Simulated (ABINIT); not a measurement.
**BN (R3m): G0W0 in ABINIT against the screening cutoff in the self-energy**

Aim: move the screening cutoff in the self-energy of a G0W0 run on BN (R3m) over a wide range.

Calculated with ABINIT 10.8.3; LDA and many-body steps on it, plane waves.

This is a report of a sequence of runs, with most program output left out.

## Step 1: Starting point

The structure is trigonal, space group R3m (No. 160). Conventional cell: a = 2.502 Å, b = 2.502 Å, c = 10.119 Å, α = 90.00°, β = 90.00°, γ = 120.00°. B has 3 N at 1.44 Å nearest. N has 3 B at 1.44 Å nearest. Farther neighbours and most contacts between anions are not listed.

The cell and positions are those that the Materials Project relaxed with its own functionals (PBE, PBE+U or r2SCAN), kept fixed. This is not the form that BN usually takes at ambient conditions.

## Step 2: Screening, 6×6×6 mesh, 33 bands, screening to 176.9 eV

This step: ABINIT 10.8.3; RPA screening on LDA, plane waves, norm-conserving pseudopotentials.

The RPA dielectric matrix is built and inverted for each q.

Contents of run.abi:

```
acell 3*1.0 Angstrom
rprim 
  1.251121783212 0.722335498301 3.372934403305
  -1.251121783212 0.722335498301 3.372934403305
  -0.000000000000 -1.444670996678 3.372934403289
ntypat 2
znucl 5 7
natom 2
typat 1 2
xred 
  0.999671200000 0.999671200000 0.999671200000
  0.332761800000 0.332761800000 0.332761800000
pp_dirpath "pseudos"
pseudos "B.upf, N.upf"
ecut 36
ngkpt 6 6 6
nshiftk 1
shiftk 0 0 0
kptopt 1
chksymbreak 0
istwfk *1
occopt 1
irdwfk 1
optdriver 3
nband 33
ecuteps 6.5
inclvkb 2
awtr 1
symchi 1
indata_prefix "in"
outdata_prefix "out"
tmpdata_prefix "tmp"
```

Command:

```sh
OMP_NUM_THREADS=1 mpirun -n 4 abinit run.abi > log
```

Run time: 33 s. Hardware: 4 MPI ranks of Arm Neoverse V2, shared host; peak memory 0.76 GiB; 2.2 min of CPU time.

This step gave:

```
ε∞ with local fields, on this mesh, along the program's q direction : 3.856
the same without local fields                                       : 4.225
plasma frequency                                                    : 24.56 eV
plane waves in the screening matrix                                 : 97
```

Local fields lower ε∞ by 9 %.

## Step 3: 0.7 Ha

This step: G0W0 on LDA, plane waves, norm-conserving pseudopotentials.

run.abi: that of step 2 with these lines changed.

```diff
@@ -23,8 +23,19 @@
 irdwfk 1
-optdriver 3
+optdriver 4
 nband 33
-ecuteps 6.5
-inclvkb 2
-awtr 1
-symchi 1
+gwcalctyp 0
+ecutsigx 36
+symsigma 1
+nkptgw 3
+kptgw 
+  -0.3333333333 0.3333333333 0.0000000000
+  0.5000000000 0.5000000000 0.0000000000
+  0.0000000000 0.0000000000 0.0000000000
+bdgw 
+  3 6
+  3 6
+  3 7
+ecuteps 0.7
+irdscr 1
+ppmodel 1
 indata_prefix "in"
```

The job ended after 4.2 s (4 MPI ranks; peak memory 0.42 GiB; 17 s of CPU time).

Numbers from this step:

```yaml
g0w0_gap_on_the_points_computed: 6.71 eV
starting_gap_on_the_mesh: 4.132 eV
k_of_the_valence_top: -0.3333, 0.3333, 0
k_of_the_conduction_bottom: 0.5, 0.5, 0
z_at_the_valence_top: 0.861
z_at_the_conduction_bottom: 0.869
least_direct_g0w0_gap_on_the_computed_points: 7.488 eV
```

## Step 4: 1.3 Ha

run.abi: that of step 3 with these lines changed.

```diff
@@ -37,3 +37,3 @@
   3 7
-ecuteps 0.7
+ecuteps 1.3
 irdscr 1
```

Elapsed: 4 s, on 4 MPI ranks; peak memory 0.45 GiB.

This step gave:

| Item | Value |
| --- | --- |
| G0W0 gap on the points computed | 6.252 eV |
| starting gap on the mesh | 4.132 eV |
| k of the valence top | -0.3333, 0.3333, 0 |
| k of the conduction bottom | 0.5, 0.5, 0 |
| Z at the valence top | 0.843 |
| Z at the conduction bottom | 0.853 |
| least direct G0W0 gap on the computed points | 6.95 eV |

## Step 5: 2.3 Ha

The self-energy is evaluated for the states that the input lists, and the levels follow from it, in one-shot runs by the linearised quasiparticle equation.

run.abi: that of step 4 with these lines changed.

```diff
@@ -37,3 +37,3 @@
   3 7
-ecuteps 1.3
+ecuteps 2.3
 irdscr 1
```

The job ended after 4.1 s (4 MPI ranks; peak memory 0.46 GiB; 16 s of CPU time).

Numbers from this step:

- G0W0 gap on the points computed: 5.829 eV
- starting gap on the mesh: 4.132 eV
- k of the valence top: -0.3333, 0.3333, 0
- k of the conduction bottom: 0.5, 0.5, 0
- least direct G0W0 gap on the computed points: 6.379 eV

The gap on the mesh goes from 4.13 eV to 5.83 eV, a correction of +1.70 eV.

## Step 6: 3.2 Ha

run.abi: that of step 5 with these lines changed.

```diff
@@ -37,3 +37,3 @@
   3 7
-ecuteps 2.3
+ecuteps 3.2
 irdscr 1
```

Elapsed: 4.2 s, on 4 MPI ranks; peak memory 0.45 GiB.

Numbers from this step:

- G0W0 gap on the points computed: 5.820 eV
- starting gap on the mesh: 4.132 eV
- k of the valence top: -0.3333, 0.3333, 0
- k of the conduction bottom: 0.5, 0.5, 0
- least direct G0W0 gap on the computed points: 6.351 eV

Against the run before, the gap moves by −0.009 eV.

## Step 7: 4.9 Ha

run.abi: that of step 6 with these lines changed.

```diff
@@ -37,3 +37,3 @@
   3 7
-ecuteps 3.2
+ecuteps 4.9
 irdscr 1
```

Elapsed: 5 s, on 4 MPI ranks; peak memory 0.45 GiB.

This step gave:

* G0W0 gap on the points computed: 5.765 eV
* starting gap on the mesh: 4.132 eV
* k of the valence top: -0.3333, 0.3333, 0
* k of the conduction bottom: 0.5, 0.5, 0
* least direct G0W0 gap on the computed points: 6.274 eV

Against the run before, the gap moves by −0.055 eV.

## Step 8: 6.5 Ha

run.abi: that of step 7 with these lines changed.

```diff
@@ -37,3 +37,3 @@
   3 7
-ecuteps 4.9
+ecuteps 6.5
 irdscr 1
```

The job ended after 7.1 s (4 MPI ranks; peak memory 0.72 GiB; 28 s of CPU time).

This step gave:

| Quantity | Value |
| --- | --- |
| G0W0 gap on the points computed | 5.771 eV |
| starting gap on the mesh | 4.132 eV |
| k of the valence top | -0.3333, 0.3333, 0 |
| k of the conduction bottom | 0.5, 0.5, 0 |
| least direct G0W0 gap on the computed points | 6.276 eV |

Against the run before, the gap moves by +0.006 eV.

## Step 9: Side by side

Times are wall times on 4 MPI ranks of Arm Neoverse V2, shared host, good to a factor of about two. A run's time includes the screening step that it read.

```csv
run,mesh,bands,screening cutoff (eV),DFT gap (eV),gap on the mesh (eV),direct (eV),ε∞ used,time
0.7 Ha,6×6×6,33,19,4.132,6.710,7.488,3.86,38 s
1.3 Ha,6×6×6,33,35.4,4.132,6.252,6.950,3.86,37 s
2.3 Ha,6×6×6,33,62.6,4.132,5.829,6.379,3.86,38 s
3.2 Ha,6×6×6,33,87.1,4.132,5.820,6.351,3.86,38 s
4.9 Ha,6×6×6,33,133.3,4.132,5.765,6.274,3.86,38 s
6.5 Ha,6×6×6,33,176.9,4.132,5.771,6.276,3.86,41 s
```

## Step 10: Results

```json
{
 "0.7 Ha": "6.710 eV",
 "1.3 Ha": "6.252 eV",
 "2.3 Ha": "5.829 eV",
 "3.2 Ha": "5.820 eV",
 "4.9 Ha": "5.765 eV",
 "6.5 Ha": "5.771 eV",
 "known limits": "not at the basis limit"
}
```

The setting moved: screening cutoff in the self-energy. From 0.7 Ha to 6.5 Ha the gap moves by −0.94 eV. It holds to 0.03 eV from 4.9 Ha on. Bands and screening cutoff are coupled, so a series along one setting does not show full convergence. Bands and cutoff are finite, so the gap is not at the basis limit. The miss can reach some tenths of an eV and take either sign; the mesh is an error of its own. In the G0W0 runs levels were corrected at 3 k points alone, so a gap called «on the mesh» is the least over those, and an edge elsewhere would be missed.

[Paths, hosts, dates, memory and timing lines, banners, echoed tables and standing remarks are left out of the program output.]

[Logs are printed without paths, hosts, clocks, repeated set-up lines and the standing remarks that a program may print on its own settings, such as how far it seeks lower states.]

[Runs of the session that timed out or met a known fault of the program may be left out.]

[Hosts, paths, dates, database ids (printed as entryN), source tags and the programs' standing remarks are cut or masked in the printed files.]

[G0W0 gaps are taken among the corrected bands and points alone; a level outside them can change the order at an edge.]

[Where the unnamed code stands beside ABINIT at settings called matched, ABINIT's density can come from a denser mesh and the files from another edition; pairs whose starting gaps differed by over 0.03 eV were left out, so agreement reads better than it is.]
